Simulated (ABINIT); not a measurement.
# ZrSe2 (P-3m1): a self-consistent loop beyond G0W0, cycle by cycle, part 2 of 3

How far does self-consistency move the gap of ZrSe2 (P-3m1)?

ABINIT 10.8.3; PBE and many-body steps on it, plane waves. Known limits of the many-body steps: not at the basis limit; exchange with frozen shells missing; mesh may overstate the screening; no spin-orbit coupling; coarse k mesh.

So far. Step 5 (evGW0, cycle 1): Against G0W0 in ABINIT (3×3×2 mesh, 219 bands, screening to 163.3 eV, Godby-Needs plasmon pole), the gap moves by +0.340 eV. This first cycle still uses the starting levels; it takes the full correction, at all points of the mesh, and its linearised value is 1.731 eV. Step 6 (evGW0, cycle 2): Against the cycle before, the gap moves by −0.193 eV.

### Step 7. evGW0, cycle 3

Level of this step: evGW0 on PBE, plane waves, norm-conserving pseudopotentials (ABINIT).

File run.abi:

```
acell 3*1.0 Angstrom
rprim 
  3.765999999623 0.000000000087 0.000000000000
  -1.882999999887 3.261451670282 0.000000000000
  0.000000000000 0.000000000000 6.150000000000
ntypat 2
znucl 40 34
natom 3
typat 1 2 2
xred 
  -0.000000000000 -0.000000000000 0.000000000000
  0.666666666667 0.333333333333 0.741954167904
  0.333333333333 0.666666666667 0.258045832096
pp_dirpath "pseudos"
pseudos "Zr.upf, Se.upf"
ecut 39
ngkpt 3 3 2
nshiftk 1
shiftk 0 0 0
kptopt 1
chksymbreak 0
istwfk *1
occopt 1
irdwfk 1
optdriver 4
nband 219
gwcalctyp 10
ecutsigx 39
symsigma 1
nkptgw 6
kptgw 
  0.0000000000 0.0000000000 0.0000000000
  0.3333333333 0.0000000000 0.0000000000
  0.3333333333 0.3333333333 0.0000000000
  0.0000000000 0.0000000000 0.5000000000
  0.3333333333 0.0000000000 0.5000000000
  0.3333333333 0.3333333333 0.5000000000
bdgw 
  17 27
  17 27
  17 27
  17 27
  17 27
  17 27
ecuteps 6
irdscr 1
ppmodel 1
irdqps 1
indata_prefix "in"
outdata_prefix "out"
tmpdata_prefix "tmp"
```

Command:

```console
$ OMP_NUM_THREADS=1 mpirun -n 8 abinit run.abi > log
```

The log of the run:

```text
.Version 10.8.3 of ABINIT. v10.8.2 released Aug 2026.

 Symmetries : space group P-3 m 1 (#164); Bravais hP (primitive hexag.)
[... echo of the input left out ...]
== DATASET  1 ==================================================================
-   mpi_nproc: 8, omp_nthreads: 1 (-1 if OMP is not activated)

--- !DatasetInfo
iteration_state: {dtset: 1, }
dimensions: {natom: 3, nkpt: 6, mband: 219, nsppol: 1, nspinor: 1, nspden: 1, mpw: 5958, }
cutoff_energies: {ecut:  39.0, pawecutdg:  -1.0, }
[...]
.  kptgw no:  4; Maximum DeltaE = (  -0.007   0.001) for band index:  6
.  kptgw no:  5; Maximum DeltaE = (  -0.014  -0.000) for band index: 11
.  kptgw no:  6; Maximum DeltaE = (   0.004  -0.000) for band index:  4

== END DATASET(S) ==============================================================
================================================================================

 -outvars: echo values of variables after computation  --------
           etotal      0.0000000000E+00
            nband         219
             nkpt           6
          spgroup         164
 [... the other variables as echoed above ...]

 Calculation completed.
```

Elapsed: 1.8 min, on 8 MPI ranks of Arm Neoverse V1, shared host; peak memory 2.6 GiB; 15 min of CPU time.

This step gave:

```
quasiparticle gap on the mesh                         : 1.902 eV
gap of the density functional on the mesh             : 0.4718 eV
k of the valence top                                  : 0, 0, 0
k of the conduction bottom                            : 0.3333, 0, 0.5
least direct quasiparticle gap on the computed points : 2.734 eV
```

Against the cycle before, the gap moves by +0.024 eV.

### Step 8. evGW0, cycle 4

run.abi is that of step 7.

The log of the run:

```text
.Version 10.8.3 of ABINIT. v10.8.2 released Aug 2026.

 Symmetries : space group P-3 m 1 (#164); Bravais hP (primitive hexag.)
[... echo of the input left out ...]
== DATASET  1 ==================================================================
-   mpi_nproc: 8, omp_nthreads: 1 (-1 if OMP is not activated)

--- !DatasetInfo
iteration_state: {dtset: 1, }
dimensions: {natom: 3, nkpt: 6, mband: 219, nsppol: 1, nspinor: 1, nspden: 1, mpw: 5958, }
cutoff_energies: {ecut:  39.0, pawecutdg:  -1.0, }
[...]
.  kptgw no:  4; Maximum DeltaE = (  -0.001   0.000) for band index:  1
.  kptgw no:  5; Maximum DeltaE = (   0.002  -0.000) for band index: 11
.  kptgw no:  6; Maximum DeltaE = (  -0.000  -0.000) for band index:  4

== END DATASET(S) ==============================================================
================================================================================

 -outvars: echo values of variables after computation  --------
           etotal      0.0000000000E+00
            nband         219
             nkpt           6
          spgroup         164
 [... the other variables as echoed above ...]

 Calculation completed.
```

It took 1.8 min on 8 MPI ranks; peak memory 2.6 GiB; 15 min of CPU time.

Numbers from this step:

- quasiparticle gap on the mesh: 1.898 eV
- gap of the density functional on the mesh: 0.4718 eV
- k of the valence top: 0, 0, 0
- k of the conduction bottom: 0.3333, 0, 0.5
- least direct quasiparticle gap on the computed points: 2.730 eV

Against the cycle before, the gap moves by −0.004 eV.

### Step 9. Screening, 3×3×2 mesh, 219 bands, screening to 163.3 eV

This step: RPA screening on PBE, plane waves, norm-conserving pseudopotentials.

File run.abi:

```
acell 3*1.0 Angstrom
rprim 
  3.765999999623 0.000000000087 0.000000000000
  -1.882999999887 3.261451670282 0.000000000000
  0.000000000000 0.000000000000 6.150000000000
ntypat 2
znucl 40 34
natom 3
typat 1 2 2
xred 
  -0.000000000000 -0.000000000000 0.000000000000
  0.666666666667 0.333333333333 0.741954167904
  0.333333333333 0.666666666667 0.258045832096
pp_dirpath "pseudos"
pseudos "Zr.upf, Se.upf"
ecut 39
ngkpt 3 3 2
nshiftk 1
shiftk 0 0 0
kptopt 1
chksymbreak 0
istwfk *1
occopt 1
irdwfk 1
optdriver 3
nband 219
ecuteps 6
inclvkb 2
awtr 1
symchi 1
gwcalctyp 10
mbpt_sciss 1.561 eV
nqptdm 1
qptdm 
  0 0 0
indata_prefix "in"
outdata_prefix "out"
tmpdata_prefix "tmp"
```

The log of the run:

```text
.Version 10.8.3 of ABINIT. v10.8.2 released Aug 2026.

 Symmetries : space group P-3 m 1 (#164); Bravais hP (primitive hexag.)
[... echo of the input left out ...]
== DATASET  1 ==================================================================
-   mpi_nproc: 8, omp_nthreads: 1 (-1 if OMP is not activated)

--- !DatasetInfo
iteration_state: {dtset: 1, }
dimensions: {natom: 3, nkpt: 6, mband: 219, nsppol: 1, nspinor: 1, nspden: 1, mpw: 5958, }
cutoff_energies: {ecut:  39.0, pawecutdg:  -1.0, }
electrons: {nelect:   4.40000000E+01, charge:   0.00000000E+00, occopt:   1.00000000E+00, tsmear:   1.00000000E-02, }

 SCREENING: Calculation of the susceptibility and dielectric matrices

 Based on a program developped by R.W. Godby, V. Olevano, G. Onida, and L. Reining.
 Incorporated in ABINIT by V. Olevano, G.-M. Rignanese, and M. Torrent.
.Using double precision arithmetic ; gwpc =  8

[... cell and pseudopotentials left out ...]
--------------------------------------------------------------------------------

 ==== K-mesh for the wavefunctions ====
 Number of points in the irreducible wedge :     6
[... list of points left out ...]
 Together with 12 symmetry operations and time-reversal symmetry
 yields    18 points in the full Brillouin Zone.

 ==== Q-mesh for the screening function ====
 Number of points in the irreducible wedge :     6
[... list of points left out ...]
 Together with 12 symmetry operations and time-reversal symmetry
 yields    18 points in the full Brillouin Zone.

 setmesh: FFT mesh size selected  =    25x   25x   45
          total number of points  =        28125

 vcoul_init : cutoff-mode = AUXILIARY_FUNCTION
 q-points for optical limit:   1
     1)      0.000010    0.000020    0.000030

 Dielectric matrix will be calculated only for some
 selected q points provided by the user through the input variables
 nqptdm and qptdm

- screening: taking advantage of time-reversal symmetry
- Maximum band index for partially occupied states nbvw = 22
- Remaining bands to be divided among processors   nbcw = 197
- Number of bands treated by each node ~24

 rdqps: reading QP wavefunctions of the previous step
        looking for file in_QPS
 file not found, 1st iteration initialized with KS eigenelements

 screening : performing a first self-consistency
 update of the energies in W by a scissor operator
 applying a scissor operator of [eV] :   1.561

 Number of electrons calculated from density =   44.0000; Expected =   44.0000
 average of density, n =  0.086316
 r_s =    1.4037
 omega_plasma =   28.3400 [eV]

 calculating chi0 at frequencies [eV] :
  1    0.000000E+00    0.000000E+00
  2    0.000000E+00    2.834004E+01

--------------------------------------------------------------------------------
  q-point number  1        q = ( 0.000000, 0.000000, 0.000000) [r.l.u.]
--------------------------------------------------------------------------------
[... chi0 elements left out ...]
 For q-point:  0.000010 0.000020 0.000030
  dielectric constant =  18.4319
  dielectric constant without local fields =  20.3828

  Average fulfillment of the sum rule on Im[epsilon] for q-point    1 :     78.93  [%]
[... wings left out ...]
== END DATASET(S) ==============================================================
================================================================================

 -outvars: echo values of variables after computation  --------
           etotal      0.0000000000E+00
            nband         219
             nkpt           6
          spgroup         164
 [... the other variables as echoed above ...]

 Calculation completed.
```

Elapsed: 14 s, on 8 MPI ranks; peak memory 1.8 GiB.

Numbers from this step:

```yaml
eps_infinity_with_local_fields_on_this_mesh_along_the_program_s_q_direction: 18.43
the_same_without_local_fields: 20.38
plasma_frequency: 28.34 eV
plane_waves_in_the_screening_matrix: 373
```

This screening uses the functional's bands under a rigid shift, the mean opening of the cycle before.

### Step 10. Screening, 3×3×2 mesh, 219 bands, screening to 163.3 eV

This step: RPA screening on PBE from quasiparticle energies, plane waves, norm-conserving pseudopotentials.

run.abi, as its differences from that of step 9:

```diff
@@ -30,7 +30,11 @@
 symchi 1
+irdqps 1
 gwcalctyp 10
-mbpt_sciss 1.561 eV
-nqptdm 1
+nqptdm 5
 qptdm 
-  0 0 0
+  0.3333333333 0.0000000000 0.0000000000
+  0.3333333333 0.3333333333 0.0000000000
+  0.0000000000 0.0000000000 0.5000000000
+  0.3333333333 0.0000000000 0.5000000000
+  0.3333333333 0.3333333333 0.5000000000
 indata_prefix "in"
```

File mrgscr.stdin:

```
2
merged
q0_SCR
out_SCR
1
```

Command:

```console
$ OMP_NUM_THREADS=1 mpirun -n 8 abinit run.abi > log; mrgscr < mrgscr.stdin
```

The log of the run:

```text
.Version 10.8.3 of ABINIT. v10.8.2 released Aug 2026.

 Symmetries : space group P-3 m 1 (#164); Bravais hP (primitive hexag.)
[... echo of the input left out ...]
== DATASET  1 ==================================================================
-   mpi_nproc: 8, omp_nthreads: 1 (-1 if OMP is not activated)

--- !DatasetInfo
iteration_state: {dtset: 1, }
dimensions: {natom: 3, nkpt: 6, mband: 219, nsppol: 1, nspinor: 1, nspden: 1, mpw: 5958, }
cutoff_energies: {ecut:  39.0, pawecutdg:  -1.0, }
[...]
q-point number  1        q = ( 0.333333, 0.000000, 0.000000) [r.l.u.]
--------------------------------------------------------------------------------
[... chi0 elements left out ...]
  Average fulfillment of the sum rule on Im[epsilon] for q-point    2 :     82.13  [%]

--------------------------------------------------------------------------------
  q-point number  2        q = ( 0.333333, 0.333333, 0.000000) [r.l.u.]
--------------------------------------------------------------------------------
[... chi0 elements left out ...]
  Average fulfillment of the sum rule on Im[epsilon] for q-point    3 :     79.21  [%]

 [... 3 further q-points ...]
```

Wall time 26 s (8 MPI ranks); peak memory 1.7 GiB.

This step gave:

* plasma frequency: 28.34 eV
* plane waves in the screening matrix: 373

This screening reads the quasiparticle levels of the cycle before.

### Step 11. evGW, cycle 1

This step: evGW on PBE, plane waves, norm-conserving pseudopotentials.

run.abi, as its differences from that of step 10:

```diff
@@ -24,12 +24,10 @@
 irdwfk 1
-optdriver 3
+optdriver 4
 nband 219
-ecuteps 6
-inclvkb 2
-awtr 1
-symchi 1
-irdqps 1
 gwcalctyp 10
-nqptdm 5
-qptdm 
+ecutsigx 39
+symsigma 1
+nkptgw 6
+kptgw 
+  0.0000000000 0.0000000000 0.0000000000
   0.3333333333 0.0000000000 0.0000000000
@@ -39,2 +37,13 @@
   0.3333333333 0.3333333333 0.5000000000
+bdgw 
+  17 27
+  17 27
+  17 27
+  17 27
+  17 27
+  17 27
+ecuteps 6
+irdscr 1
+ppmodel 1
+irdqps 1
 indata_prefix "in"
```

Command:

```console
$ OMP_NUM_THREADS=1 mpirun -n 8 abinit run.abi > log
```

The log of the run:

```text
.Version 10.8.3 of ABINIT. v10.8.2 released Aug 2026.

 Symmetries : space group P-3 m 1 (#164); Bravais hP (primitive hexag.)
[... echo of the input left out ...]
== DATASET  1 ==================================================================
-   mpi_nproc: 8, omp_nthreads: 1 (-1 if OMP is not activated)

--- !DatasetInfo
iteration_state: {dtset: 1, }
dimensions: {natom: 3, nkpt: 6, mband: 219, nsppol: 1, nspinor: 1, nspden: 1, mpw: 5958, }
cutoff_energies: {ecut:  39.0, pawecutdg:  -1.0, }
[...]
.  kptgw no:  4; Maximum DeltaE = (  -0.130   0.001) for band index:  7
.  kptgw no:  5; Maximum DeltaE = (  -0.108  -0.000) for band index:  8
.  kptgw no:  6; Maximum DeltaE = (  -0.135   0.000) for band index:  7

== END DATASET(S) ==============================================================
================================================================================

 -outvars: echo values of variables after computation  --------
           etotal      0.0000000000E+00
            nband         219
             nkpt           6
          spgroup         164
 [... the other variables as echoed above ...]

 Calculation completed.
```

The job ended after 1.8 min (8 MPI ranks; peak memory 2.6 GiB; 15 min of CPU time).

Numbers from this step:

| Property | Result |
| --- | --- |
| quasiparticle gap on the mesh | 2.138 eV |
| gap of the density functional on the mesh | 0.4718 eV |
| k of the valence top | 0, 0, 0 |
| k of the conduction bottom | 0.3333, 0, 0.5 |
| least direct quasiparticle gap on the computed points | 3.006 eV |

Against G0W0 in ABINIT (3×3×2 mesh, 219 bands, screening to 163.3 eV, Godby-Needs plasmon pole), the gap moves by +0.407 eV.

### Step 12. Screening, 3×3×2 mesh, 219 bands, screening to 163.3 eV

This step: RPA screening on PBE, plane waves, norm-conserving pseudopotentials.

File run.abi:

```
acell 3*1.0 Angstrom
rprim 
  3.765999999623 0.000000000087 0.000000000000
  -1.882999999887 3.261451670282 0.000000000000
  0.000000000000 0.000000000000 6.150000000000
ntypat 2
znucl 40 34
natom 3
typat 1 2 2
xred 
  -0.000000000000 -0.000000000000 0.000000000000
  0.666666666667 0.333333333333 0.741954167904
  0.333333333333 0.666666666667 0.258045832096
pp_dirpath "pseudos"
pseudos "Zr.upf, Se.upf"
ecut 39
ngkpt 3 3 2
nshiftk 1
shiftk 0 0 0
kptopt 1
chksymbreak 0
istwfk *1
occopt 1
irdwfk 1
optdriver 3
nband 219
ecuteps 6
inclvkb 2
awtr 1
symchi 1
gwcalctyp 10
mbpt_sciss 1.847 eV
nqptdm 1
qptdm 
  0 0 0
indata_prefix "in"
outdata_prefix "out"
tmpdata_prefix "tmp"
```

The log of the run:

```text
.Version 10.8.3 of ABINIT. v10.8.2 released Aug 2026.

 Symmetries : space group P-3 m 1 (#164); Bravais hP (primitive hexag.)
[... echo of the input left out ...]
== DATASET  1 ==================================================================
-   mpi_nproc: 8, omp_nthreads: 1 (-1 if OMP is not activated)

--- !DatasetInfo
iteration_state: {dtset: 1, }
dimensions: {natom: 3, nkpt: 6, mband: 219, nsppol: 1, nspinor: 1, nspden: 1, mpw: 5958, }
cutoff_energies: {ecut:  39.0, pawecutdg:  -1.0, }
[...]
[... chi0 elements left out ...]
 For q-point:  0.000010 0.000020 0.000030
  dielectric constant =  17.1733
  dielectric constant without local fields =  18.9218

  Average fulfillment of the sum rule on Im[epsilon] for q-point    1 :     79.57  [%]
[... wings left out ...]
== END DATASET(S) ==============================================================
================================================================================

 -outvars: echo values of variables after computation  --------
           etotal      0.0000000000E+00
            nband         219
             nkpt           6
          spgroup         164
 [... the other variables as echoed above ...]

 Calculation completed.
```

The job ended after 14 s (8 MPI ranks; peak memory 1.8 GiB).

This step gave:

```yaml
eps_infinity_with_local_fields_on_this_mesh_along_the_program_s_q_direction: 17.17
the_same_without_local_fields: 18.92
plasma_frequency: 28.34 eV
plane_waves_in_the_screening_matrix: 373
```

This screening uses the functional's bands under a rigid shift, the mean opening of the cycle before.

### Step 13. Screening, 3×3×2 mesh, 219 bands, screening to 163.3 eV

This step: RPA screening on PBE from quasiparticle energies, plane waves, norm-conserving pseudopotentials.

run.abi, as its differences from that of step 12:

```diff
@@ -30,7 +30,11 @@
 symchi 1
+irdqps 1
 gwcalctyp 10
-mbpt_sciss 1.847 eV
-nqptdm 1
+nqptdm 5
 qptdm 
-  0 0 0
+  0.3333333333 0.0000000000 0.0000000000
+  0.3333333333 0.3333333333 0.0000000000
+  0.0000000000 0.0000000000 0.5000000000
+  0.3333333333 0.0000000000 0.5000000000
+  0.3333333333 0.3333333333 0.5000000000
 indata_prefix "in"
```

mrgscr.stdin is that of step 10.

Command:

```console
$ OMP_NUM_THREADS=1 mpirun -n 8 abinit run.abi > log; mrgscr < mrgscr.stdin
```

The log of the run:

```text
.Version 10.8.3 of ABINIT. v10.8.2 released Aug 2026.

 Symmetries : space group P-3 m 1 (#164); Bravais hP (primitive hexag.)
[... echo of the input left out ...]
== DATASET  1 ==================================================================
-   mpi_nproc: 8, omp_nthreads: 1 (-1 if OMP is not activated)

--- !DatasetInfo
iteration_state: {dtset: 1, }
dimensions: {natom: 3, nkpt: 6, mband: 219, nsppol: 1, nspinor: 1, nspden: 1, mpw: 5958, }
cutoff_energies: {ecut:  39.0, pawecutdg:  -1.0, }
[...]
q-point number  1        q = ( 0.333333, 0.000000, 0.000000) [r.l.u.]
--------------------------------------------------------------------------------
[... chi0 elements left out ...]
  Average fulfillment of the sum rule on Im[epsilon] for q-point    2 :     82.60  [%]

--------------------------------------------------------------------------------
  q-point number  2        q = ( 0.333333, 0.333333, 0.000000) [r.l.u.]
--------------------------------------------------------------------------------
[... chi0 elements left out ...]
  Average fulfillment of the sum rule on Im[epsilon] for q-point    3 :     79.53  [%]

 [... 3 further q-points ...]
```

Run time: 26 s. Hardware: 8 MPI ranks; peak memory 1.7 GiB.

Numbers from this step:

```
plasma frequency                    : 28.34 eV
plane waves in the screening matrix : 373
```

This screening reads the quasiparticle levels of the cycle before.

### Step 14. evGW, cycle 2

This step: evGW on PBE, plane waves, norm-conserving pseudopotentials.

run.abi, as its differences from that of step 13:

```diff
@@ -24,12 +24,10 @@
 irdwfk 1
-optdriver 3
+optdriver 4
 nband 219
-ecuteps 6
-inclvkb 2
-awtr 1
-symchi 1
-irdqps 1
 gwcalctyp 10
-nqptdm 5
-qptdm 
+ecutsigx 39
+symsigma 1
+nkptgw 6
+kptgw 
+  0.0000000000 0.0000000000 0.0000000000
   0.3333333333 0.0000000000 0.0000000000
@@ -39,2 +37,13 @@
   0.3333333333 0.3333333333 0.5000000000
+bdgw 
+  17 27
+  17 27
+  17 27
+  17 27
+  17 27
+  17 27
+ecuteps 6
+irdscr 1
+ppmodel 1
+irdqps 1
 indata_prefix "in"
```

Command:

```console
$ OMP_NUM_THREADS=1 mpirun -n 8 abinit run.abi > log
```

The log of the run:

```text
.Version 10.8.3 of ABINIT. v10.8.2 released Aug 2026.

 Symmetries : space group P-3 m 1 (#164); Bravais hP (primitive hexag.)
[... echo of the input left out ...]
== DATASET  1 ==================================================================
-   mpi_nproc: 8, omp_nthreads: 1 (-1 if OMP is not activated)

--- !DatasetInfo
iteration_state: {dtset: 1, }
dimensions: {natom: 3, nkpt: 6, mband: 219, nsppol: 1, nspinor: 1, nspden: 1, mpw: 5958, }
cutoff_energies: {ecut:  39.0, pawecutdg:  -1.0, }
[...]
.  kptgw no:  4; Maximum DeltaE = (  -0.007   0.000) for band index:  7
.  kptgw no:  5; Maximum DeltaE = (  -0.006  -0.000) for band index:  8
.  kptgw no:  6; Maximum DeltaE = (  -0.010   0.000) for band index:  7

== END DATASET(S) ==============================================================
================================================================================

 -outvars: echo values of variables after computation  --------
           etotal      0.0000000000E+00
            nband         219
             nkpt           6
          spgroup         164
 [... the other variables as echoed above ...]

 Calculation completed.
```

Run time: 1.8 min. Hardware: 8 MPI ranks; peak memory 2.6 GiB.

Numbers from this step:

- quasiparticle gap on the mesh: 2.157 eV
- gap of the density functional on the mesh: 0.4718 eV
- k of the valence top: 0, 0, 0
- k of the conduction bottom: 0.3333, 0, 0.5
- least direct quasiparticle gap on the computed points: 3.029 eV

Against the cycle before, the gap moves by +0.019 eV.

[end of part 2 of 3]

[Paths, hosts, dates, memory and timing lines, banners, echoed tables and standing remarks are left out of the program output.]

[Logs are printed without paths, hosts, clocks, repeated set-up lines and the standing remarks that a program may print on its own settings, such as how far it seeks lower states.]

[Runs of the session that timed out or met a known fault of the program may be left out.]

[Hosts, paths, dates, database ids (printed as entryN), source tags and the programs' standing remarks are cut or masked in the printed files.]

[G0W0 gaps are taken among the corrected bands and points alone; a level outside them can change the order at an edge.]

[Where the unnamed code stands beside ABINIT at settings called matched, ABINIT's density can come from a denser mesh and the files from another edition; pairs whose starting gaps differed by over 0.03 eV were left out, so agreement reads better than it is.]
